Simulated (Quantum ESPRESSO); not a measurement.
## Collinear magnetic orders of NiCl2 with Quantum ESPRESSO

A self-consistent run ends on one state, which hangs on the start. Several orders of NiCl2 are started in Quantum ESPRESSO and their energies compared.

Method: PBE with U = 6 eV on Ni d (ortho-atomic projectors); plane waves with GBRV 1.5 PBE potentials, no spin-orbit coupling, in Quantum ESPRESSO 7.5.

This is a report of a sequence of runs, with most program output left out.

The database entry behind the starting cell differs from later determinations by our own check (an axis about 1.8 % long against later determinations), so it need not match the best structure at ambient conditions.

### 1. The starting structure

The structure is trigonal, space group R-3m (No. 166). Conventional cell: a = 3.543 Å, b = 3.543 Å, c = 17.335 Å, α = 90.00°, β = 90.00°, γ = 120.00°. Nearest to Ni lie 6 Cl at 2.50 Å. Cl has 3 Ni at 2.50 Å nearest. Farther neighbours and most contacts between anions are not listed.

The cell comes from the Crystallography Open Database.

### 2. Start 1: ferro +

The signs are those of the starting moments on the seeded atoms, the atoms that are given a moment.

Input file pw.in:

```
&CONTROL
  calculation = 'scf'
  prefix = 'pwscf'
  outdir = './tmp'
  pseudo_dir = './pseudo'
  disk_io = 'nowf'
/
&SYSTEM
  ibrav = 0
  celldm(1) = 8
  nat = 3
  ntyp = 2
  ecutwfc = 40
  ecutrho = 280
  nbnd = 25
  occupations = 'smearing'
  smearing = 'fd'
  degauss = 0.00367493
  nspin = 2
  starting_magnetization(1) = 0.1111
  starting_magnetization(2) = 0
/
&ELECTRONS
  conv_thr = 6d-09
  electron_maxstep = 150
  mixing_beta = 0.3
/
ATOMIC_SPECIES
Ni     58.6934 ni_pbe_v1.4.uspp.F.UPF
Cl     35.4500 cl_pbe_v1.4.uspp.F.UPF
CELL_PARAMETERS alat
   0.4184562287218    0.2415958163038    1.3649334320916
  -0.4184562287218    0.2415958163038    1.3649334320916
   0.0000000000000   -0.4831916325841    1.3649334320916
ATOMIC_POSITIONS crystal
Ni      0.0000000000    0.0000000000    0.0000000000
Cl      0.2500000000    0.2500000000    0.2500000000
Cl      0.7500000000    0.7500000000    0.7500000000
K_POINTS automatic
8 8 8 0 0 0
HUBBARD {ortho-atomic}
U Ni-3d 6.0000
```

On the command line:

```
OMP_NUM_THREADS=1 mpirun -n 4 pw.x -nk 4 -in pw.in > pw.out
```

Wall time 49 s (4 MPI ranks of Intel Xeon 6975P-C (Granite Rapids), shared host); peak memory 0.57 GiB.

Spin moment in the atom's sphere by atom:

```csv
atom,spin moment in the atom's sphere (μB)
Ni1,1.72
Cl2,0.12
Cl3,0.12
```

This step gave:

| Property | Result |
| --- | --- |
| smearing term TS | 1.34e-13 eV |
| magnetization | 2 μB |
| absolute magnetization | 2.047 μB |
| final state | ferromagnetic |

Spin density in the ac plane of the conventional cell at fractional y = 0.000, with atoms of Ni and Cl within 0.2 Å of it.

Values in e/Å³, 24 rows by 14 columns, each cell a mean:
```
1.4 1.1 0.3 0.1 0.0 0.0 0.0 0.0 0.0 0.0 0.0 0.1 0.6 1.4
0.0 0.0 0.0 0.0 0.0 0.0 0.0 0.0 0.0 0.0 0.0 0.0 0.0 0.0
0.0 0.0 0.0 0.0 0.0 0.0 0.0 0.0 0.0 0.0 0.0 0.0 0.0 0.0
0.0 0.0 0.0 0.0 0.0 0.0 0.0 0.0 0.0 0.0 0.0 0.0 0.0 0.0
0.0 0.0 0.0 0.0 0.0 0.0 0.0 0.0 0.0 0.0 0.0 0.0 0.0 0.0
0.0 0.0 0.0 0.0 0.0 0.0 0.0 0.0 0.0 0.0 0.0 0.0 0.0 0.0
0.0 0.0 0.0 0.0 0.0 0.0 0.0 0.0 0.0 0.0 0.0 0.0 0.0 0.0
0.0 0.0 0.0 0.0 0.0 0.0 0.0 0.0 0.0 0.0 0.0 0.0 0.0 0.0
0.0 0.0 0.0 0.0 0.0 0.0 0.0 0.0 0.0 0.0 0.0 0.0 0.0 0.0
0.0 0.0 0.0 0.0 0.0 0.0 0.0 0.0 0.0 0.0 0.0 0.0 0.0 0.0
0.0 0.0 0.0 0.0 0.0 0.0 0.0 0.0 0.0 0.0 0.0 0.0 0.0 0.0
0.0 0.0 0.0 0.0 0.0 0.0 0.0 0.0 0.0 0.0 0.0 0.0 0.0 0.0
0.0 0.0 0.0 0.0 0.0 0.0 0.0 0.0 0.0 0.0 0.0 0.0 0.0 0.0
0.0 0.0 0.0 0.0 0.0 0.0 0.0 0.0 0.0 0.0 0.0 0.0 0.0 0.0
0.0 0.0 0.0 0.0 0.0 0.0 0.0 0.0 0.0 0.0 0.0 0.0 0.0 0.0
0.0 0.0 0.0 0.0 0.0 0.0 0.0 0.0 0.0 0.0 0.0 0.0 0.0 0.0
0.0 0.0 0.0 0.0 0.0 0.0 0.0 0.0 0.0 0.0 0.0 0.0 0.0 0.0
0.0 0.0 0.0 0.0 0.0 0.0 0.0 0.0 0.0 0.0 0.0 0.0 0.0 0.0
0.0 0.0 0.0 0.0 0.0 0.0 0.0 0.0 0.0 0.0 0.0 0.0 0.0 0.0
0.0 0.0 0.0 0.0 0.0 0.0 0.0 0.0 0.0 0.0 0.0 0.0 0.0 0.0
0.0 0.0 0.0 0.0 0.0 0.0 0.0 0.0 0.0 0.0 0.0 0.0 0.0 0.0
0.0 0.0 0.0 0.0 0.0 0.0 0.0 0.0 0.0 0.0 0.0 0.0 0.0 0.0
0.0 0.0 0.0 0.0 0.0 0.0 0.0 0.0 0.0 0.0 0.0 0.0 0.0 0.0
2.7 1.8 0.4 0.1 0.0 0.0 0.0 0.0 0.0 0.0 0.0 0.1 0.7 2.4
```
Columns run along a (3.5 Å), rows up along c (17.3 Å), edges of the conventional cell, whose origin can differ from the input's. Atoms in or near the plane, at fractional coordinates: Ni at (0.00, 0.00), Cl at (0.00, 0.25), Cl at (0.00, 0.75).

Valence density in the ac plane of the conventional cell at fractional y = 0.000, with atoms of Ni and Cl within 0.2 Å of it. It is the smooth field of the valence electrons, not physical close to the nuclei.

Ten steps, logarithmic in the rise over the least value, from '_' (0 e/Å³) to '@' (25 e/Å³), each cell a mean:
```
@@%%==::..............--**%%
..............::............
__________..........________
____________________________
::::....______________..::::
::====--..________..::--==--
--==----....______..::--==--
::..........................
__________..........________
________....::::::....______
__________..........________
____________________________
____________________________
________......::....________
________....::::......______
__________..........________
::::::..................::::
::--==--::..______..::--==--
--==--::..________..::--==--
......__________________....
____________________________
________............________
::::......................::
@@@@++::..________....--##@@
```
Columns run along a (3.5 Å), rows up along c (17.3 Å), edges of the conventional cell, whose origin can differ from the input's. Atoms in or near the plane, at fractional coordinates: Ni at (0.00, 0.00), Cl at (0.00, 0.25), Cl at (0.00, 0.75).

### 3. Start 2: antiferro q=(0,0,1/2) +−

The cell is doubled to 6 atoms to hold this order. The wavevector q is in fractions of the reciprocal vectors of the crystal's primitive cell, as the cells of these inputs are built from it; moments change sign between cells as cos(2π q·R).

Input file pw.in:

```
&CONTROL
  calculation = 'scf'
  prefix = 'pwscf'
  outdir = './tmp'
  pseudo_dir = './pseudo'
  disk_io = 'nowf'
/
&SYSTEM
  ibrav = 0
  celldm(1) = 8
  nat = 6
  ntyp = 3
  ecutwfc = 40
  ecutrho = 280
  nbnd = 43
  occupations = 'smearing'
  smearing = 'fd'
  degauss = 0.00367493
  nspin = 2
  starting_magnetization(1) = 0.1111
  starting_magnetization(2) = -0.1111
  starting_magnetization(3) = 0
/
&ELECTRONS
  conv_thr = 1.2d-08
  electron_maxstep = 150
  mixing_beta = 0.3
/
ATOMIC_SPECIES
Ni1    58.6934 ni_pbe_v1.4.uspp.F.UPF
Ni2    58.6934 ni_pbe_v1.4.uspp.F.UPF
Cl     35.4500 cl_pbe_v1.4.uspp.F.UPF
CELL_PARAMETERS alat
   0.4184562287218    0.2415958163038    1.3649334320916
  -0.4184562287218    0.2415958163038    1.3649334320916
   0.0000000000000   -0.9663832651681    2.7298668641832
ATOMIC_POSITIONS crystal
Ni1     0.0000000000    0.0000000000    0.0000000000
Ni2     0.0000000000    0.0000000000    0.5000000000
Cl      0.2500000000    0.2500000000    0.1250000000
Cl      0.2500000000    0.2500000000    0.6250000000
Cl      0.7500000000    0.7500000000    0.3750000000
Cl      0.7500000000    0.7500000000    0.8750000000
K_POINTS automatic
8 8 4 0 0 0
HUBBARD {ortho-atomic}
U Ni1-3d 6.0000
U Ni2-3d 6.0000
```

It took 4.4 min on 4 MPI ranks; peak memory 1.3 GiB.

Spin moment in the atom's sphere by atom:

```csv
atom,spin moment in the atom's sphere (μB)
Ni1,1.73
Ni2,-1.73
Cl3,0.04
Cl4,-0.04
Cl5,-0.04
Cl6,0.04
```

This step gave:

```yaml
smearing_term_ts: 7.87e-12 eV
magnetization: 0 μB
absolute_magnetization: 3.883 μB
final_state: antiferromagnetic
```

Spin density in the ac plane at fractional y = 0.000, with atoms of Ni within 0.2 Å of it.

Ten even steps from '0' (-4.3 e/Å³) to '9' (4.4 e/Å³), each cell a mean:
```
99654444444444445
56655444444444444
45555544444444444
44455444445444444
44444444444444444
44444444444444444
44444444444444444
44444444444444444
44444444444444444
44444444444444444
44444444444444433
14444444444444430
00344444444444444
43344444444444444
44444444444444444
44444444444444444
44444444444444444
44444444444444444
44444444444444444
44444444444444444
44444445444445544
44444444444455555
54444444444445566
75444444444444569
```
Columns run along a (6.1 Å), rows up along c (12.3 Å). Atoms in or near the plane, at fractional coordinates: Ni at (0.00, 0.00), Ni at (0.00, 0.50).

Valence density in the ac plane at fractional y = 0.000, with atoms of Ni within 0.2 Å of it. It is the smooth field of the valence electrons, not physical close to the nuclei.

Ten steps, logarithmic in the rise over the least value, from '_' (0 e/Å³) to '@' (35 e/Å³), each cell a mean:
```
@@@@**::______________________::##
==####==..........______________..
__..----::......::::..____________
____........__..::::::::..________
____......______....::--::..______
____..::::....______..::::::..____
______..::::::..______....::....__
________..::--::..________......__
__________..::::::....__......____
______________..::::......::==--..
==..______________........::++%%##
@@**::______________________--##@@
@@@@**::______________________::##
==####==..........______________..
__..----::......::::..____________
____........__..::::::::..________
____......______....::--::..______
____..::::....______..::::::..____
______..::::::..______....::....__
________..::--::..________......__
__________..::::::....__........__
______________..::::......::==--..
--..______________........::++%%##
@@**::______________________--##@@
```
Columns run along a (6.1 Å), rows up along c (12.3 Å). Atoms in or near the plane, at fractional coordinates: Ni at (0.00, 0.00), Ni at (0.00, 0.50).

### 4. Run 3, typed as antiferro q=(1/2,1/2,1/2) +−

The cell is doubled to 6 atoms to hold this order.

Input file pw.in:

```
&CONTROL
  calculation = 'scf'
  prefix = 'pwscf'
  outdir = './tmp'
  pseudo_dir = './pseudo'
  disk_io = 'nowf'
/
&SYSTEM
  ibrav = 0
  celldm(1) = 8
  nat = 6
  ntyp = 3
  ecutwfc = 40
  ecutrho = 280
  nbnd = 43
  occupations = 'smearing'
  smearing = 'fd'
  degauss = 0.00367493
  nspin = 2
  starting_magnetization(1) = 0.1111
  starting_magnetization(2) = -0.1111
  starting_magnetization(3) = 0
/
&ELECTRONS
  conv_thr = 1.2d-08
  electron_maxstep = 150
  mixing_beta = 0.3
/
ATOMIC_SPECIES
Ni1    58.6934 ni_pbe_v1.4.uspp.F.UPF
Ni2    58.6934 ni_pbe_v1.4.uspp.F.UPF
Cl     35.4500 cl_pbe_v1.4.uspp.F.UPF
CELL_PARAMETERS alat
   0.8369124574436    0.4831916326077    2.7298668641832
   0.0000000000000    0.4831916326077    2.7298668641832
   0.4184562287218   -0.2415958162802    2.7298668641832
ATOMIC_POSITIONS crystal
Ni1     0.0000000000    0.0000000000    0.0000000000
Ni2     0.5000000000    0.0000000000    0.0000000000
Cl      0.8750000000    0.2500000000    0.2500000000
Cl      0.3750000000    0.2500000000    0.2500000000
Cl      0.6250000000    0.7500000000    0.7500000000
Cl      0.1250000000    0.7500000000    0.7500000000
K_POINTS automatic
4 8 8 0 0 0
HUBBARD {ortho-atomic}
U Ni1-3d 6.0000
U Ni2-3d 6.0000
```

The job ended after 9.4 min (4 MPI ranks; peak memory 2.7 GiB; 37 min of CPU time).

Spin moment in the atom's sphere by atom:

```csv
atom,spin moment in the atom's sphere (μB)
Ni1,1.72
Ni2,-1.72
Cl3,-0.11
Cl4,0.11
Cl5,0.11
Cl6,-0.11
```

This step gave:

| Quantity | Value |
| --- | --- |
| smearing term TS | 8.38e-12 eV |
| magnetization | 0 μB |
| absolute magnetization | 4.075 μB |
| final state | antiferromagnetic |

### 5. Run 4, typed as antiferro q=(0,1/2,1/2) +−

This order needs a doubled cell of 6 atoms.

Input file pw.in:

```
&CONTROL
  calculation = 'scf'
  prefix = 'pwscf'
  outdir = './tmp'
  pseudo_dir = './pseudo'
  disk_io = 'nowf'
/
&SYSTEM
  ibrav = 0
  celldm(1) = 8
  nat = 6
  ntyp = 3
  ecutwfc = 40
  ecutrho = 280
  nbnd = 43
  occupations = 'smearing'
  smearing = 'fd'
  degauss = 0.00367493
  nspin = 2
  starting_magnetization(1) = 0.1111
  starting_magnetization(2) = -0.1111
  starting_magnetization(3) = 0
/
&ELECTRONS
  conv_thr = 1.2d-08
  electron_maxstep = 150
  mixing_beta = 0.3
/
ATOMIC_SPECIES
Ni1    58.6934 ni_pbe_v1.4.uspp.F.UPF
Ni2    58.6934 ni_pbe_v1.4.uspp.F.UPF
Cl     35.4500 cl_pbe_v1.4.uspp.F.UPF
CELL_PARAMETERS alat
   0.4184562287218    0.2415958163038    1.3649334320916
  -0.8369124574436    0.4831916326077    2.7298668641832
  -0.4184562287218   -0.2415958162802    2.7298668641832
ATOMIC_POSITIONS crystal
Ni1     0.0000000000    0.0000000000    0.0000000000
Ni2     0.0000000000    0.5000000000    0.0000000000
Cl      0.2500000000    0.0000000000    0.2500000000
Cl      0.2500000000    0.5000000000    0.2500000000
Cl      0.7500000000    0.0000000000    0.7500000000
Cl      0.7500000000    0.5000000000    0.7500000000
K_POINTS automatic
8 4 8 0 0 0
HUBBARD {ortho-atomic}
U Ni1-3d 6.0000
U Ni2-3d 6.0000
```

Run time: 10 min. Hardware: 4 MPI ranks; peak memory 1.9 GiB; 42 min of CPU time.

This step gave:

```yaml
smearing_term_ts: 1.47e-12 eV
magnetization: 0 μB
absolute_magnetization: 3.893 μB
final_state: antiferromagnetic
largest_moment: 1.729 μB
```

### 6. Run 5, typed as no spin polarisation

Input file pw.in:

```
&CONTROL
  calculation = 'scf'
  prefix = 'pwscf'
  outdir = './tmp'
  pseudo_dir = './pseudo'
  disk_io = 'nowf'
/
&SYSTEM
  ibrav = 0
  celldm(1) = 8
  nat = 3
  ntyp = 2
  ecutwfc = 40
  ecutrho = 280
  nbnd = 24
  occupations = 'smearing'
  smearing = 'fd'
  degauss = 0.00367493
/
&ELECTRONS
  conv_thr = 6d-09
  electron_maxstep = 150
  mixing_beta = 0.3
/
ATOMIC_SPECIES
Ni     58.6934 ni_pbe_v1.4.uspp.F.UPF
Cl     35.4500 cl_pbe_v1.4.uspp.F.UPF
CELL_PARAMETERS alat
   0.4184562287218    0.2415958163038    1.3649334320916
  -0.4184562287218    0.2415958163038    1.3649334320916
   0.0000000000000   -0.4831916325841    1.3649334320916
ATOMIC_POSITIONS crystal
Ni      0.0000000000    0.0000000000    0.0000000000
Cl      0.2500000000    0.2500000000    0.2500000000
Cl      0.7500000000    0.7500000000    0.7500000000
K_POINTS automatic
8 8 8 0 0 0
HUBBARD {ortho-atomic}
U Ni-3d 6.0000
```

Elapsed: 25 s, on 4 MPI ranks; peak memory 0.51 GiB.

Read from the output:

```
smearing term TS : 0.07538 eV
final state      : non-magnetic (no spin polarisation)
```

### 7. Ranking

An order is kept where moments of 0.15 μB or more survive with the typed signs; meshes match where a doubled cell samples the same k points as the first cell.

Orders:

```csv
start,final state,typed order kept,energy over the lowest (meV a seeded atom),largest site moment (μB),net moment (μB a cell of the first run),mesh matched,CPU time (s)
ferro +,ferromagnetic,yes,1.437,1.723,2,yes,195.9
"antiferro q=(0,0,1/2) +-",antiferromagnetic,yes,6.416,1.728,0,yes,1060
"antiferro q=(1/2,1/2,1/2) +-",antiferromagnetic,yes,0,1.722,0,yes,2248
"antiferro q=(0,1/2,1/2) +-",antiferromagnetic,yes,7.683,1.729,0,yes,2511
no spin polarisation,non-magnetic,-,2464,0,0,yes,98.62
```

### 8. Occupations of the corrected shells in the lowest state

Occupations of the Hubbard shells:

```csv
block,type,shell,spin,electrons,occupation numbers
1,Ni1,3d,up,4.985,0.996 0.996 0.996 0.998 0.998
1,Ni1,3d,down,3.264,0.143 0.143 0.993 0.993 0.993
2,Ni2,3d,up,3.264,0.143 0.143 0.993 0.993 0.993
2,Ni2,3d,down,4.985,0.996 0.996 0.996 0.998 0.998
```

### 9. Results

```
lowest state found                       : antiferromagnetic (from antiferro q=(1/2,1/2,1/2) +-)
largest site moment                      : 1.72 μB
next state with moments                  : ferromagnetic, 1.44 meV a seeded atom higher
state without moments (under the same U) : 2464 meV a seeded atom higher
```

**Reading.** The two lowest states lie so close that the mesh, the smearing, the functional or spin–orbit coupling could swap them. Under a U the spinless run pays the Hubbard penalty of a partly filled shell, so its energy overstates what forming the moments gains. Only these 5 starts were compared; other wavevectors, canted and longer-period orders were not. In another run degenerate orbitals of a corrected shell are partly filled, so under the U its energy may be too high.

[Logs and program files are shortened in this print: banners, set-up blocks, solver, clock and traceback lines can be left out without a mark of their own.]

[Logs are printed without paths, hosts, clocks, repeated set-up lines and the standing remarks that a program may print on its own settings, such as how far it seeks lower states.]

[Hosts, paths, dates, database ids (printed as entryN), source tags and the programs' standing remarks are cut or masked in the printed files.]

[Where a cell is said to come from a database of computed structures, the database is the Materials Project.]
